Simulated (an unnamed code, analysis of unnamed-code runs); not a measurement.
# A hop of S in Al2HgS4 (Fd-3m), charge +2, part 2 of 3

Wanted: path and barrier of a jump of S in Al2HgS4 (Fd-3m) at charge +2. The case: V_S hop (3.2 Å), in a cell of 56 host atoms with 1 S taken out.

unnamed code; plane-wave PAW DFT, PBEsol; nudged elastic band between two relaxed defect structures at fixed charge in a uniform background.

So far: Starting point; Relaxation of the start point, charge +2; Relaxation of the end point, charge +2.

### Step 4. Nudged elastic band, charge +2

5 movable images are laid between the ends on straight lines. Each image feels the true force across the path and a spring force along it. The highest image is set to climb to the top of the path.

This step: plane-wave PAW DFT, PBEsol; nudged elastic band between two relaxed defect structures at fixed charge in a uniform background.

File qp2.neb/input.yaml:

```yaml
crystal:
  lattice:
    - [10.26848265, 0.0, 0.0]
    - [0.0, 10.26848265, 0.0]
    - [0.0, 0.0, 10.26848265]
  atoms:
    - { symbol: Al, position: [0.12587536, 0.37291118, 0.3741277] }
    - { symbol: Al, position: [0.12354054, 0.87423307, 0.87636835] }
    - { symbol: Al, position: [0.62578447, 0.37291515, 0.87403366] }
    - { symbol: Al, position: [0.62400182, 0.90801335, 0.37593676] }
    - { symbol: Al, position: [0.37263665, 0.12615607, 0.37411676] }
    - { symbol: Al, position: [0.37264072, 0.62606964, 0.87403539] }
    - { symbol: Al, position: [0.87395785, 0.12380879, 0.87636317] }
    - { symbol: Al, position: [0.90772413, 0.62428149, 0.37590795] }
    - { symbol: Al, position: [0.37293672, 0.37321387, 0.11763594] }
    - { symbol: Al, position: [0.37293215, 0.88254381, 0.6269818] }
    - { symbol: Al, position: [0.88226335, 0.37321494, 0.62697556] }
    - { symbol: Al, position: [0.87039823, 0.87066803, 0.12952169] }
    - { symbol: Al, position: [0.12354241, 0.1238166, 0.12595085] }
    - { symbol: Al, position: [0.1258901, 0.62605917, 0.62728109] }
    - { symbol: Al, position: [0.625786, 0.12616508, 0.62727165] }
    - { symbol: Al, position: [0.62402267, 0.62426669, 0.09217903] }
    - { symbol: Hg, position: [0.24624872, 0.2465129, 0.7536849] }
    - { symbol: Hg, position: [0.2586092, 0.75926705, 0.24090828] }
    - { symbol: Hg, position: [0.75902224, 0.25889652, 0.24089124] }
    - { symbol: Hg, position: [0.75900647, 0.75926208, 0.74129842] }
    - { symbol: Hg, position: [-0.00215579, -0.00187945, 0.49952953] }
    - { symbol: Hg, position: [-0.00214151, 0.50064276, 0.00205138] }
    - { symbol: Hg, position: [0.50039461, -0.00187923, 0.0020753] }
    - { symbol: Hg, position: [0.46533253, 0.46560645, 0.53456977] }
    - { symbol: S, position: [0.39010908, 0.11454861, 0.60980761] }
    - { symbol: S, position: [0.39293942, 0.60972032, 0.10871681] }
    - { symbol: S, position: [0.8875927, 0.10592671, 0.11231136] }
    - { symbol: S, position: [0.89120036, 0.60970881, 0.60698842] }
    - { symbol: S, position: [0.11426724, 0.39037296, 0.6098114] }
    - { symbol: S, position: [0.10565658, 0.88786938, 0.11232038] }
    - { symbol: S, position: [0.6094424, 0.39319708, 0.10872247] }
    - { symbol: S, position: [0.60943575, 0.89146947, 0.60700241] }
    - { symbol: S, position: [0.10860103, 0.10887622, 0.89130153] }
    - { symbol: S, position: [0.12887613, 0.61167195, 0.38851421] }
    - { symbol: S, position: [0.61140444, 0.12916259, 0.38851112] }
    - { symbol: S, position: [0.6114058, 0.61167279, 0.87102576] }
    - { symbol: S, position: [0.3901124, 0.39037999, 0.88564378] }
    - { symbol: S, position: [0.39292512, 0.89146994, 0.39047615] }
    - { symbol: S, position: [0.89118647, 0.39320073, 0.39047622] }
    - { symbol: S, position: [0.88758787, 0.88786133, 0.894255] }
    - { symbol: S, position: [0.35948041, 0.13886851, 0.13925808] }
    - { symbol: S, position: [0.35920134, 0.64442462, 0.64071064] }
    - { symbol: S, position: [0.86065267, 0.13887118, 0.64042783] }
    - { symbol: S, position: [0.85103354, 0.63322722, 0.14888845] }
    - { symbol: S, position: [0.13859772, 0.35975411, 0.13925783] }
    - { symbol: S, position: [0.13859729, 0.86093414, 0.64043214] }
    - { symbol: S, position: [0.644144, 0.35948233, 0.64070896] }
    - { symbol: S, position: [0.63295191, 0.85127959, 0.14891225] }
    - { symbol: S, position: [0.13710074, 0.13737611, 0.36111088] }
    - { symbol: S, position: [0.13710751, 0.63907731, 0.86281253] }
    - { symbol: S, position: [0.63880569, 0.13737358, 0.86281095] }
    - { symbol: S, position: [0.35919544, 0.35948275, 0.35576104] }
    - { symbol: S, position: [0.35948013, 0.86093755, 0.86132235] }
    - { symbol: S, position: [0.86065248, 0.35975024, 0.86131296] }
    - { symbol: S, position: [0.85101561, 0.85129499, 0.36695908] }
total_charge: 2
basis:
  ecutwfc: 420
  xc_grid: 2
hamiltonian:
  xc: pbesol
kpoints:
  mp_grid: { grid: [1, 1, 1] }
scf:
  occupations: { method: fixed }
  max_iter: 80
output:
  forces: true
neb:
  images: 5
  f_tol: 0.05
  climbing: true
  initial_path: linear
  max_iterations: 45
  order_check: false
  final_atoms:
    - { symbol: Al, position: [0.12337495, 0.3765506, 0.37421111] }
    - { symbol: Al, position: [0.12586332, 0.8740497, 0.8728844] }
[... 1 atom line left out ...]
    - { symbol: Al, position: [0.62373195, 0.87625376, 0.40788486] }
[... 3 atom lines left out ...]
    - { symbol: Al, position: [0.86995228, 0.62997198, 0.37024822] }
[... 3 atom lines left out ...]
    - { symbol: Al, position: [0.90765851, 0.87627909, 0.12399989] }
[... 3 atom lines left out ...]
    - { symbol: Al, position: [0.6237114, 0.59228663, 0.12397625] }
[... 1 atom line left out ...]
    - { symbol: Hg, position: [0.25850622, 0.74082603, 0.25934737] }
[... 4 atom lines left out ...]
    - { symbol: Hg, position: [0.4653031, 0.03466555, -0.03457561] }
[... 2 atom lines left out ...]
    - { symbol: S, position: [0.39256227, 0.60863162, 0.10953427] }
[... 4 atom lines left out ...]
    - { symbol: S, position: [0.61130086, 0.37110095, 0.11160413] }
[... 6 atom lines left out ...]
    - { symbol: S, position: [0.39259763, 0.89065296, 0.39154222] }
[... 5 atom lines left out ...]
    - { symbol: S, position: [0.85063939, 0.64926475, 0.13280364] }
[... 3 atom lines left out ...]
    - { symbol: S, position: [0.63257481, 0.64925108, 0.35091773] }
[... 6 atom lines left out ...]
    - { symbol: S, position: [0.85068777, 0.86736213, 0.35096337] }
```

On the command line:

```bash
dft run input.yaml --threads 4 --pin off --max-ram 7536MiB --backend cpu --events-out ev --progress --plain --runs-dir out
```

Numbers of over 12 decimals in the logs are rounded to 6 here.

Log:

```text
[...]
Warning: neb: disabling space-group detection — the band's intermediate images generally break the endpoint symmetry, so no spatial operation reduces the k-mesh or symmetrises the density, except that a semilocal band can use its path's symmetry ahead of [...]
[...]
parallel-image band execution: 4 concurrent image workers
NEB image 0
Crystal: 55 atoms, lattice volume = 1082.727 Å³
Basis set: ecut = 420 eV, 21247 PW (Γ), exchange–correlation on 144×144×144 points (8 copies of the dense FFT grid, shifted against one another)
Bands: 251, of which v1, the nominal top of the filled ones, is band 196 counted from 1 (195 counted from 0)
Symmetry: 1 space group operations
k-points: 1
[...]
SCF iter   1: F=—  HF=-145230.286098 eV  |F-HF|=—  |Δ(HF+E_count)|=         —  Δρ=1.20e-2  dr2=3.20e0  ethr=1.77e-3  ⟨swp⟩=5.0  Hψ=775  notcnv=0  defer=53
[...]
SCF iter   9: F=-145229.389950 eV  HF=-145229.389950 eV  |F-HF|=8.09e-9  |Δ(HF+E_count)|=   2.72e-7  Δρ=1.16e-6  dr2=1.93e-8  ethr=2.55e-11  ⟨swp⟩=5.0  Hψ=803  notcnv=0
SCF 1 converged in 9 iterations: F = -145229.389950 eV  dr2 = 1.93e-8
[...]
NSCF: frozen V_eff on 1 k-points
NEB image 6
SCF iter   1: F=—  HF=-145230.285559 eV  |F-HF|=—  |Δ(HF+E_count)|=         —  Δρ=1.20e-2  dr2=3.20e0  ethr=1.77e-3  ⟨swp⟩=5.0  Hψ=775  notcnv=0  defer=53
[...]
SCF iter   9: F=-145229.389682 eV  HF=-145229.389682 eV  |F-HF|=8.03e-9  |Δ(HF+E_count)|=   2.64e-7  Δρ=1.15e-6  dr2=1.91e-8  ethr=2.55e-11  ⟨swp⟩=4.0  Hψ=802  notcnv=0
SCF 2 converged in 9 iterations: F = -145229.389682 eV  dr2 = 1.91e-8
[...]
NEB end point (image 0): max|allowed force component| = 9.597e-3 eV/Å (the criterion of neb.relax_end_points is 1.000e-2)
NEB end point (image 6): max|allowed force component| = 1.739e-2 eV/Å (the criterion of neb.relax_end_points is 1.000e-2)
NEB image 1
SCF iter   1: F=—  HF=-145229.586753 eV  |F-HF|=—  |Δ(HF+E_count)|=         —  Δρ=1.20e-2  dr2=3.22e0  ethr=1.77e-3  ⟨swp⟩=5.0  Hψ=775  notcnv=0  defer=53
[...]
SCF iter   9: F=-145228.688737 eV  HF=-145228.688737 eV  |F-HF|=3.03e-9  |Δ(HF+E_count)|=   2.17e-7  Δρ=1.20e-6  dr2=2.09e-8  ethr=2.55e-11  ⟨swp⟩=4.0  Hψ=777  notcnv=0
SCF 3 converged in 9 iterations: F = -145228.688737 eV  dr2 = 2.09e-8
NEB image 2
SCF iter   1: F=—  HF=-145228.692038 eV  |F-HF|=—  |Δ(HF+E_count)|=         —  Δρ=1.28e-2  dr2=4.00e0  ethr=1.77e-3  ⟨swp⟩=5.0  Hψ=781  notcnv=0  defer=50
[...]
SCF iter  10: F=-145227.663813 eV  HF=-145227.663813 eV  |F-HF|=2.01e-9  |Δ(HF+E_count)|=   5.28e-8  Δρ=6.90e-7  dr2=8.10e-9  ethr=2.55e-11  ⟨swp⟩=4.0  Hψ=759  notcnv=0
SCF 4 converged in 10 iterations: F = -145227.663813 eV  dr2 = 8.10e-9
NEB image 3
SCF iter   1: F=—  HF=-145228.352095 eV  |F-HF|=—  |Δ(HF+E_count)|=         —  Δρ=1.34e-2  dr2=4.72e0  ethr=1.77e-3  ⟨swp⟩=5.0  Hψ=781  notcnv=0  defer=50
[...]
SCF iter   9: F=-145227.228726 eV  HF=-145227.228726 eV  |F-HF|=8.73e-11  |Δ(HF+E_count)|=   3.49e-7  Δρ=1.95e-6  dr2=6.75e-8  ethr=2.55e-11  ⟨swp⟩=4.0  Hψ=799  notcnv=0
SCF 5 converged in 9 iterations: F = -145227.228726 eV  dr2 = 6.75e-8
NEB image 4
SCF iter   1: F=—  HF=-145228.696489 eV  |F-HF|=—  |Δ(HF+E_count)|=         —  Δρ=1.28e-2  dr2=4.01e0  ethr=1.77e-3  ⟨swp⟩=5.0  Hψ=921  notcnv=0  defer=50
[...]
SCF iter  10: F=-145227.663299 eV  HF=-145227.663299 eV  |F-HF|=2.33e-9  |Δ(HF+E_count)|=   5.04e-8  Δρ=6.93e-7  dr2=8.12e-9  ethr=2.55e-11  ⟨swp⟩=4.0  Hψ=759  notcnv=0
SCF 6 converged in 10 iterations: F = -145227.663299 eV  dr2 = 8.12e-9
NEB image 5
SCF iter   1: F=—  HF=-145229.585461 eV  |F-HF|=—  |Δ(HF+E_count)|=         —  Δρ=1.20e-2  dr2=3.21e0  ethr=1.77e-3  ⟨swp⟩=5.0  Hψ=775  notcnv=0  defer=53
[...]
SCF iter   9: F=-145228.687832 eV  HF=-145228.687832 eV  |F-HF|=2.68e-9  |Δ(HF+E_count)|=   2.15e-7  Δρ=1.21e-6  dr2=2.13e-8  ethr=2.55e-11  ⟨swp⟩=4.0  Hψ=789  notcnv=0
SCF 7 converged in 9 iterations: F = -145228.687832 eV  dr2 = 2.13e-8
NEB iter   1: max|band force component| = 1.797e0 eV/Å  barrier→ = 2.1612 eV  barrier← = 2.1610 eV  Δτ_max = 0.1493 Å  (65 SCF iters)
NEB image 1
[...]
iter 1 solved again at ethr=2.94e-5 eV; its pass at ethr=3.10e-3 eV (dr2=1.15e-1 eV) is discarded
[...]
SCF iter   8: F=-145228.923912 eV  HF=-145228.923912 eV  |F-HF|=2.86e-8  |Δ(HF+E_count)|=   2.99e-7  Δρ=1.27e-6  dr2=3.10e-8  ethr=2.55e-11  ⟨swp⟩=4.0  Hψ=799  notcnv=0
SCF 8 converged in 8 iterations: F = -145228.923912 eV  dr2 = 3.10e-8
NEB image 2
[...]
SCF iter   8: F=-145228.194939 eV  HF=-145228.194939 eV  |F-HF|=6.71e-8  |Δ(HF+E_count)|=   7.52e-7  Δρ=1.91e-6  dr2=8.28e-8  ethr=2.55e-11  ⟨swp⟩=3.0  Hψ=837  notcnv=0
SCF 9 converged in 8 iterations: F = -145228.194939 eV  dr2 = 8.28e-8
NEB image 3
[...]
SCF iter   8: F=-145227.863195 eV  HF=-145227.863195 eV  |F-HF|=6.71e-8  |Δ(HF+E_count)|=   8.45e-7  Δρ=2.38e-6  dr2=9.87e-8  ethr=2.55e-11  ⟨swp⟩=3.0  Hψ=906  notcnv=0
SCF 10 converged in 8 iterations: F = -145227.863195 eV  dr2 = 9.87e-8
NEB image 4
[...]
SCF iter   8: F=-145228.190998 eV  HF=-145228.190998 eV  |F-HF|=6.70e-8  |Δ(HF+E_count)|=   7.58e-7  Δρ=1.92e-6  dr2=8.34e-8  ethr=2.55e-11  ⟨swp⟩=3.0  Hψ=837  notcnv=0
SCF 11 converged in 8 iterations: F = -145228.190998 eV  dr2 = 8.34e-8
NEB image 5
[...]
SCF iter   8: F=-145228.920049 eV  HF=-145228.920049 eV  |F-HF|=3.24e-8  |Δ(HF+E_count)|=   3.04e-7  Δρ=1.33e-6  dr2=3.39e-8  ethr=2.55e-11  ⟨swp⟩=4.0  Hψ=771  notcnv=0
SCF 12 converged in 8 iterations: F = -145228.920049 eV  dr2 = 3.39e-8
NEB iter   2: max|band force component| = 5.832e-1 eV/Å  barrier→ = 1.5268 eV  barrier← = 1.5265 eV  Δτ_max = 0.0610 Å  (40 SCF iters)
NEB image 1
[...]
SCF iter   7: F=-145228.991357 eV  HF=-145228.991357 eV  |F-HF|=2.01e-8  |Δ(HF+E_count)|=   8.08e-8  Δρ=1.12e-6  dr2=2.07e-8  ethr=2.55e-11  ⟨swp⟩=4.0  Hψ=775  notcnv=0
SCF 13 converged in 7 iterations: F = -145228.991357 eV  dr2 = 2.07e-8
NEB image 2
[...]
SCF iter   7: F=-145228.310775 eV  HF=-145228.310775 eV  |F-HF|=3.51e-8  |Δ(HF+E_count)|=   1.88e-7  Δρ=1.53e-6  dr2=4.55e-8  ethr=2.55e-11  ⟨swp⟩=5.0  Hψ=776  notcnv=0
SCF 14 converged in 7 iterations: F = -145228.310775 eV  dr2 = 4.55e-8
NEB image 3
[...]
[... from here on, the SCF cycles and remarks between the steps are left out ...]
NEB iter   4: max|band force component| = 1.305e-1 eV/Å  barrier→ = 1.3796 eV  barrier← = 1.3793 eV  CI = image 3  Δτ_max = 0.0481 Å  (33 SCF iters)
NEB iter   5: max|band force component| = 1.279e-1 eV/Å  barrier→ = 1.3703 eV  barrier← = 1.3701 eV  CI = image 3  Δτ_max = 0.1011 Å  (30 SCF iters)
NEB iter   6: max|band force component| = 1.478e-1 eV/Å  barrier→ = 1.3589 eV  barrier← = 1.3586 eV  CI = image 3  Δτ_max = 0.1167 Å  (33 SCF iters)
NEB iter   7: max|band force component| = 1.638e-1 eV/Å  barrier→ = 1.3413 eV  barrier← = 1.3410 eV  CI = image 3  Δτ_max = 0.1510 Å  (35 SCF iters)
NEB iter   8: max|band force component| = 1.599e-1 eV/Å  barrier→ = 1.3175 eV  barrier← = 1.3172 eV  CI = image 3  Δτ_max = 0.0777 Å  (33 SCF iters)
NEB iter   9: max|band force component| = 1.047e-1 eV/Å  barrier→ = 1.3093 eV  barrier← = 1.3091 eV  CI = image 3  Δτ_max = 0.0189 Å  (35 SCF iters)
NEB iter  10: max|band force component| = 5.002e-2 eV/Å  barrier→ = 1.3021 eV  barrier← = 1.3018 eV  CI = image 3  Δτ_max = 0.0305 Å  (30 SCF iters)
NEB iter  11: max|band force component| = 3.078e-2 eV/Å  barrier→ = 1.2984 eV  barrier← = 1.2981 eV  CI = image 3  Δτ_max = 0.0247 Å  (30 SCF iters)
NEB image 3
[...]
SCF iter   6: F=-145228.092255 eV  HF=-145228.092255 eV  |F-HF|=2.33e-10  |Δ(HF+E_count)|=   1.01e-7  Δρ=1.06e-6  dr2=2.04e-8  ethr=2.55e-11  ⟨swp⟩=4.0  Hψ=758  notcnv=0
SCF 58 converged in 6 iterations: F = -145228.092255 eV  dr2 = 2.04e-8
NEB image 1
[...]
NEB image 2
[...]
NEB image 4
[...]
NEB image 5
[...]
NEB image 3
[...]
the band table was solved once a step of the walk had ended and its energy, with any forces and stress, was formed, with the checks that follow a solve (1184 applications of the Hamiltonian). They found nothing against the state; [...]
NEB iter  12: max|band force component| = 3.097e-2 eV/Å  barrier→ = 1.2977 eV  barrier← = 1.2974 eV  CI = image 3  Δτ_max = 0.0000 Å  (6 SCF iters)
SCF converged after 6 iterations
Free energy (F): -145228.092255 eV
[...]
Internal energy: -145228.092255 eV  (E = F + TS)
E sigma→0 (E₀):  -145228.092255 eV
Fermi energy:    7.175591 eV
[...]
--- Forces (eV/Å), atoms counted from 1 ---
  atom   1  Al    -0.00415395     0.00642649     0.00288894
  atom   2  Al    -0.00416327     0.00287221     0.00645707
  [... 1 atom left out ...]
  atom   4  Al     0.00856377     0.00043959     0.00033451
  [... 3 atoms left out ...]
  atom   8  Al     0.00135305     0.00360442    -0.00365580
  [... 3 atoms left out ...]
  atom  12  Al     0.00137651    -0.00359478     0.00355099
  [... 3 atoms left out ...]
  atom  16  Al     0.00852945    -0.00032569    -0.00043731
  [... 6 atoms left out ...]
  atom  23  Hg    -0.00290880     0.00284357    -0.00281631
  [... 2 atoms left out ...]
  atom  26  S     -0.00127495    -0.00959865    -0.00984822
  [... 11 atoms left out ...]
  atom  38  S     -0.00124760     0.00986092     0.00957743
  [... 5 atoms left out ...]
  atom  44  S     -0.00892859     0.02465921     0.02476319
  [... 3 atoms left out ...]
  atom  48  S      0.00524312    -0.00020040     0.00016998
  [... 6 atoms left out ...]
  atom  55  S     -0.00896166    -0.02474636    -0.02465660
  max |Σ_I F_I| component: 5.92e-5 eV/Å
--- Band table (eV) ---
[...]
this run last wrote the band of iteration 12 to <dir>; this run last wrote the band within `neb.f_tol` of iteration 11 to <dir>
--- NEB band (7 images, 12 band iterations, 405 SCF iterations) ---
  forward barrier  = 1.297695 eV
  backward barrier = 1.297427 eV
  climbing image's point = of an order that was not read
  energies are F+E_penalty+E_count in eV, relative to image 0
  image     s (Å)  Δ vs image 0  max|band force component| (eV/Å)
      0    0.0000      0.000000                                 —
      1    0.6769      0.387494                          1.901e-2
      2    1.3539      1.021652                          3.053e-2
  *   3    2.0260      1.297695                          2.478e-2
      4    2.6956      1.023225                          3.097e-2
      5    3.3710      0.391303                          1.907e-2
      6    4.0464      0.000268                                 —
  climbing-image geometry (image 3):
  cell:  # Å, volume = 1082.7266 Å³
    - [10.26848265, 0.0, 0.0]
    - [0.0, 10.26848265, 0.0]
    - [0.0, 0.0, 10.26848265]
  atoms:
    - { symbol: Al, position: [0.125021, 0.377230, 0.371232] }
    - { symbol: Al, position: [0.125019, 0.871326, 0.877133] }
    - { symbol: Al, position: [0.630702, 0.372453, 0.872355] }
    - { symbol: Al, position: [0.621252, 0.897784, 0.397691] }
    - { symbol: Al, position: [0.370294, 0.132605, 0.386171] }
    - { symbol: Al, position: [0.370294, 0.614017, 0.867583] }
    - { symbol: Al, position: [0.881626, 0.124524, 0.875662] }
    - { symbol: Al, position: [0.903027, 0.630507, 0.369682] }
    - { symbol: Al, position: [0.370294, 0.367682, 0.113917] }
    - { symbol: Al, position: [0.370295, 0.886270, 0.632506] }
    - { symbol: Al, position: [0.881629, 0.375760, 0.624426] }
    - { symbol: Al, position: [0.903033, 0.869780, 0.130409] }
    - { symbol: Al, position: [0.125020, 0.123053, 0.128861] }
    - { symbol: Al, position: [0.125021, 0.628955, 0.622957] }
    - { symbol: Al, position: [0.630700, 0.127833, 0.627736] }
    - { symbol: Al, position: [0.621253, 0.602497, 0.102405] }
    - { symbol: Hg, position: [0.237269, 0.250139, 0.750050] }
    - { symbol: Hg, position: [0.281137, 0.750138, 0.250049] }
    - { symbol: Hg, position: [0.761670, 0.250144, 0.250047] }
    - { symbol: Hg, position: [0.761670, 0.750141, 0.750043] }
    - { symbol: Hg, position: [0.000642, -0.003501, 0.496405] }
    - { symbol: Hg, position: [0.000642, 0.503783, 0.003690] }
    - { symbol: Hg, position: [0.475884, 0.025010, -0.024823] }
    - { symbol: Hg, position: [0.475883, 0.475267, 0.524920] }
    - { symbol: S, position: [0.395620, 0.119755, 0.619657] }
    - { symbol: S, position: [0.375844, 0.594116, 0.094019] }
    - { symbol: S, position: [0.889995, 0.101959, 0.113262] }
    - { symbol: S, position: [0.889997, 0.613357, 0.601861] }
    - { symbol: S, position: [0.112226, 0.393181, 0.607006] }
    - { symbol: S, position: [0.125390, 0.886448, 0.113739] }
    - { symbol: S, position: [0.610397, 0.379075, 0.109290] }
    - { symbol: S, position: [0.610397, 0.890898, 0.621113] }
    - { symbol: S, position: [0.112224, 0.107101, 0.893086] }
    - { symbol: S, position: [0.125385, 0.613835, 0.386352] }
    - { symbol: S, position: [0.610399, 0.121207, 0.390802] }
    - { symbol: S, position: [0.610399, 0.609386, 0.878981] }
    - { symbol: S, position: [0.395621, 0.380531, 0.880432] }
    - { symbol: S, position: [0.375843, 0.906168, 0.406072] }
    - { symbol: S, position: [0.889997, 0.398327, 0.386831] }
    - { symbol: S, position: [0.889995, 0.886925, 0.898228] }
    - { symbol: S, position: [0.359981, 0.137092, 0.145178] }
    - { symbol: S, position: [0.359981, 0.645273, 0.636993] }
    - { symbol: S, position: [0.864165, 0.139911, 0.639814] }
    - { symbol: S, position: [0.853104, 0.640113, 0.140014] }
    - { symbol: S, position: [0.136601, 0.355796, 0.136726] }
    - { symbol: S, position: [0.136601, 0.863461, 0.644391] }
    - { symbol: S, position: [0.647441, 0.362161, 0.638026] }
    - { symbol: S, position: [0.572589, 0.750127, 0.250061] }
    - { symbol: S, position: [0.136600, 0.144489, 0.363366] }
    - { symbol: S, position: [0.136600, 0.636821, 0.855699] }
    - { symbol: S, position: [0.647439, 0.138123, 0.862065] }
    - { symbol: S, position: [0.359981, 0.363194, 0.354913] }
    - { symbol: S, position: [0.359981, 0.855009, 0.863096] }
    - { symbol: S, position: [0.864165, 0.360373, 0.860276] }
    - { symbol: S, position: [0.853105, 0.860175, 0.360075] }
```

The job ended after 3.3 min (4 threads of Intel Xeon 6975P-C (Granite Rapids), shared host; peak memory 3.7 GiB; 8.8 min of CPU time).

Images along the path:

```
image  path (Å)  energy (eV)     S48: x, y, z (Å)
    0     0.000       0.0000  6.499, 8.741, 1.529
    1     0.677       0.3875  6.240, 8.510, 1.760
    2     1.354       1.0217  5.993, 8.151, 2.119
    3     2.026       1.2977  5.880, 7.703, 2.568
    4     2.696       1.0232  5.992, 7.255, 3.015
    5     3.371       0.3913  6.238, 6.897, 3.374
    6     4.046       0.0003  6.496, 6.667, 3.603
```

Numbers from this step:

```yaml
free_energy: -145228.0923 eV
barrier_forward: 1.298 eV
barrier_backward: 1.297 eV
end_less_start: 2.68e-4 eV
hop_length: 2.934 Å
```

Track of the atom that was set to move:

```csv
image,x (Å),y (Å),z (Å),nearest neighbour,distance (Å)
0,6.499,8.741,1.529,Al,2.405
1,6.24,8.51,1.76,Al,2.32
2,5.993,8.151,2.119,Al,2.229
3,5.88,7.703,2.568,Al,2.202
4,5.992,7.255,3.015,Al,2.228
5,6.238,6.897,3.374,Al,2.32
6,6.496,6.667,3.603,Al,2.404
```

The band met its tolerance of 0.05 eV/Å after 12 iterations, with image 3 on top (the start counts as 0). S48, which moves farthest between the ends, has 3 Al at 2.40 to 2.45 Å and 1 Hg at 2.53 Å nearest at the start and 2 Al at 2.20 Å at the top.

[end of part 2 of 3]

[Logs are printed without paths, hosts, clocks, repeated set-up lines and the standing remarks that a program may print on its own settings, such as how far it seeks lower states.]

[Hosts, paths, dates, database ids (printed as entryN), source tags and the programs' standing remarks are cut or masked in the printed files.]
